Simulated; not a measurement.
# TiAl2O5 (Cmcm): the host for defect calculations

Aim: the runs on the perfect crystal TiAl2O5 (Cmcm) that a defect calculation needs first.

Calculated with an electronic-structure code; plane-wave PAW DFT, LDA; single point of the host's primitive cell on a dense mesh, in the first sound run; inputs show where later runs differ.

Most raw output is cut from this account.

### Step 1. Set-up

The structure is orthorhombic, space group Cmcm (No. 63). The conventional cell has a = 3.574 Å, b = 9.270 Å, c = 9.542 Å, α = 90.00°, β = 90.00°, γ = 90.00°. Nearest to Ti lie 6 O at 1.82 to 2.11 Å. Al has 6 O at 1.82 to 2.04 Å nearest. Nearest to O lie 3 Al at 1.84 to 1.98 Å and 1 Ti at 2.11 Å. Nearest to O lie 2 Al at 1.82 to 1.88 Å and 1 Ti at 1.82 Å. Nearest to O lie 2 Ti at 1.93 Å and 2 Al at 2.04 Å. Farther neighbours and most contacts between anions are not listed.

### Step 2. Primitive cell on a dense mesh

A dense mesh gives the host's converged energy, against which the supercell's sampling is tested.

Contents of dense/input.yaml:

```yaml
crystal:
  lattice:
    - [1.7869535181, -4.6350072688, 0.0]
    - [1.7869535181, 4.6350072688, 0.0]
    - [0.0, 0.0, 9.5420263533]
  atoms:
    - { symbol: Ti, position: [0.3136406477, 0.6863593523, 0.25] }
    - { symbol: Ti, position: [0.6863593523, 0.3136406477, 0.75] }
    - { symbol: Al, position: [0.3595497833, 0.6404502167, 0.9435507099] }
    - { symbol: Al, position: [0.6404502167, 0.3595497833, 0.0564492901] }
    - { symbol: Al, position: [0.3595497833, 0.6404502167, 0.5564492901] }
    - { symbol: Al, position: [0.6404502167, 0.3595497833, 0.4435507099] }
    - { symbol: O, position: [0.1873630507, 0.8126369493, 0.0664479442] }
    - { symbol: O, position: [0.8126369493, 0.1873630507, 0.9335520558] }
    - { symbol: O, position: [0.8126369493, 0.1873630507, 0.5664479442] }
    - { symbol: O, position: [0.1873630507, 0.8126369493, 0.4335520558] }
    - { symbol: O, position: [0.4550208185, 0.5449791815, 0.1176761701] }
    - { symbol: O, position: [0.5449791815, 0.4550208185, 0.8823238299] }
    - { symbol: O, position: [0.7342883149, 0.2657116851, 0.25] }
    - { symbol: O, position: [0.2657116851, 0.7342883149, 0.75] }
    - { symbol: O, position: [0.4550208185, 0.5449791815, 0.3823238299] }
    - { symbol: O, position: [0.5449791815, 0.4550208185, 0.6176761701] }
basis:
  ecutwfc: 420
  xc_grid: 2
hamiltonian:
  xc: lda
kpoints:
  mp_grid: { grid: [8, 8, 3] }
scf:
  occupations: { method: fermi_dirac, width: 0.01 }
  max_iter: 80
```

Started as:

```bash
dft run input.yaml --threads 4 --pin off --max-ram 7536MiB --backend cpu --events-out ev --progress --plain --runs-dir out
```

Wall time 3.4 s (4 threads of Intel Xeon Platinum 8488C (Sapphire Rapids), shared host); peak memory 0.76 GiB.

### Step 3. Self-consistent run

This step: plane-wave PAW DFT, LDA; single point of the defect-free supercell, a test of its k-points.

System of this step: TiAl2O5 (Cmcm). The cell holds 128 atoms: 16 Ti, 32 Al and 80 O. Its edges and angles: a = 14.296 Å, b = 9.935 Å, c = 9.542 Å, α = 90.0°, β = 90.0°, γ = 111.1°.

Contents of pristine.sampling/input.yaml:

```yaml
crystal:
  lattice:
    - [-14.2956281446, 0.0, 0.0]
    - [3.5739070362, -9.2700145377, 0.0]
    - [0.0, 0.0, 9.5420263533]
  atoms:
    - { symbol: Ti, position: [0.0784101619, 0.3136406477, 0.25] }
    - { symbol: Ti, position: [0.1715898381, 0.1863593523, 0.75] }
    - { symbol: Al, position: [0.0898874458, 0.3595497834, 0.9435507099] }
    - { symbol: Al, position: [0.1601125542, 0.1404502166, 0.0564492901] }
    - { symbol: Al, position: [0.0898874458, 0.3595497834, 0.5564492901] }
    - { symbol: Al, position: [0.1601125542, 0.1404502166, 0.4435507099] }
    - { symbol: O, position: [0.0468407627, 0.1873630506, 0.0664479442] }
    - { symbol: O, position: [0.2031592373, 0.3126369494, 0.9335520558] }
    - { symbol: O, position: [0.2031592373, 0.3126369494, 0.5664479442] }
    - { symbol: O, position: [0.0468407627, 0.1873630506, 0.4335520558] }
    - { symbol: O, position: [0.1137552046, 0.4550208186, 0.1176761701] }
    - { symbol: O, position: [0.1362447954, 0.0449791814, 0.8823238299] }
    - { symbol: O, position: [0.1835720787, 0.234288315, 0.25] }
    - { symbol: O, position: [0.0664279213, 0.265711685, 0.75] }
    - { symbol: O, position: [0.1137552046, 0.4550208186, 0.3823238299] }
    - { symbol: O, position: [0.1362447954, 0.0449791814, 0.6176761701] }
    - { symbol: Ti, position: [0.0784101619, 0.8136406477, 0.25] }
    - { symbol: Ti, position: [0.1715898381, 0.6863593523, 0.75] }
    - { symbol: Al, position: [0.0898874458, 0.8595497834, 0.9435507099] }
    - { symbol: Al, position: [0.1601125542, 0.6404502166, 0.0564492901] }
    - { symbol: Al, position: [0.0898874458, 0.8595497834, 0.5564492901] }
    - { symbol: Al, position: [0.1601125542, 0.6404502166, 0.4435507099] }
    - { symbol: O, position: [0.0468407627, 0.6873630506, 0.0664479442] }
    - { symbol: O, position: [0.2031592373, 0.8126369494, 0.9335520558] }
    - { symbol: O, position: [0.2031592373, 0.8126369494, 0.5664479442] }
    - { symbol: O, position: [0.0468407627, 0.6873630506, 0.4335520558] }
    - { symbol: O, position: [0.1137552046, 0.9550208186, 0.1176761701] }
    - { symbol: O, position: [0.1362447954, 0.5449791814, 0.8823238299] }
    - { symbol: O, position: [0.1835720787, 0.734288315, 0.25] }
    - { symbol: O, position: [0.0664279213, 0.765711685, 0.75] }
[... 92 atom lines left out ...]
    - { symbol: O, position: [0.8637552046, 0.9550208186, 0.1176761701] }
    - { symbol: O, position: [0.8862447954, 0.5449791814, 0.8823238299] }
    - { symbol: O, position: [0.9335720787, 0.734288315, 0.25] }
    - { symbol: O, position: [0.8164279213, 0.765711685, 0.75] }
    - { symbol: O, position: [0.8637552046, 0.9550208186, 0.3823238299] }
    - { symbol: O, position: [0.8862447954, 0.5449791814, 0.6176761701] }
basis:
  ecutwfc: 420
  xc_grid: 2
hamiltonian:
  xc: lda
kpoints:
  mp_grid: { grid: [1, 1, 1] }
scf:
  occupations: { method: fermi_dirac, width: 0.01 }
  max_iter: 80
```

It took 8.5 s on 4 threads; peak memory 1.9 GiB.

This step gave:

| Item | Value |
| --- | --- |
| energy over dense mesh | 5.78e-4 eV/atom |

### Step 4. Defect free supercell relaxed from its symmetric sites

This cell, the one that will hold the defects, is built from the relaxed host. Its coarser k-points can move the atoms a little, so it is relaxed from the symmetric sites, as the reference for the test of stability.

This step: plane-wave PAW DFT, LDA; relaxation of the defect-free supercell from its symmetric sites.

pristine.symmetric/input.yaml, as its differences from pristine.sampling/input.yaml of step 3:

```diff
@@ -53 +53,12 @@
   max_iter: 80
+output:
+  forces: true
+relax:
+  f_tol: 0.01
+  max_steps: 60
+  escape_saddle: false
+checkpoint:
+  write: "../pristine.symmetric.run"
+  compress: false
+  write_wavefunctions: false
+  write_every: 100000
```

It took 22 s on 4 threads; peak memory 1.9 GiB; 80 s of CPU time.

No atom moved by 0.005 Å in the relaxation.

### Step 5. Defect free supercell relaxed from displaced atoms

This step: plane-wave PAW DFT, LDA; relaxation of the defect-free supercell from random displacements, a test of the host's stability.

pristine.rattled/input.yaml, as its differences from pristine.symmetric/input.yaml of step 4:

```diff
@@ -57,6 +57,6 @@
   f_tol: 0.01
-  max_steps: 60
-  escape_saddle: false
+  max_steps: 120
+  random_displacement: { amplitude: 0.08, seed: 57 }
 checkpoint:
-  write: "../pristine.symmetric.run"
+  write: "../pristine.rattled.run"
   compress: false
```

The job ended after 39 s (4 threads; peak memory 2 GiB).

Relaxation path:

| step | energy less that of the first step (eV) | largest force component (eV/Å) |
| --- | --- | --- |
| 1 | 0.0000 | 3.9490 |
| 2 | -5.0789 | 2.1105 |
| 3 | -7.9012 | 0.0813 |
| 4 | -7.9116 | 0.0062 |
| 5 | -7.9116 | 0.0062 |

The relaxation ends 62 meV an atom lower than the displaced start, with a largest force component of 0.0062 eV/Å.

### Step 6. Summary of results

```yaml
supercell_relaxed_in_its_symmetry_less_the_displaced_and_relaxed_one: 0.000 eV
energy_an_atom_at_the_zone_centre_alone_less_that_on_the_dense_mesh: 0.001 eV
```

Step 5: The energy fell by 7.912 eV from the randomly displaced start; the atoms end within 0.005 Å of the sites as typed, once the mean shift is taken out. The displaced cell ends within 0.01 eV of the symmetric one relaxed in its symmetry, so no lower structure shows in this supercell. All at zero temperature.

[Logs are printed without paths, hosts, clocks, repeated set-up lines and the standing remarks that a program may print on its own settings, such as how far it seeks lower states.]

[Hosts, paths, dates, database ids (printed as entryN), source tags and the programs' standing remarks are cut or masked in the printed files.]

[Runs of the host that timed out are not shown.]

[For some hosts the program warned that the k-mesh of the response run may be too coarse for force constants and the static dielectric constant; such warnings are not always shown.]
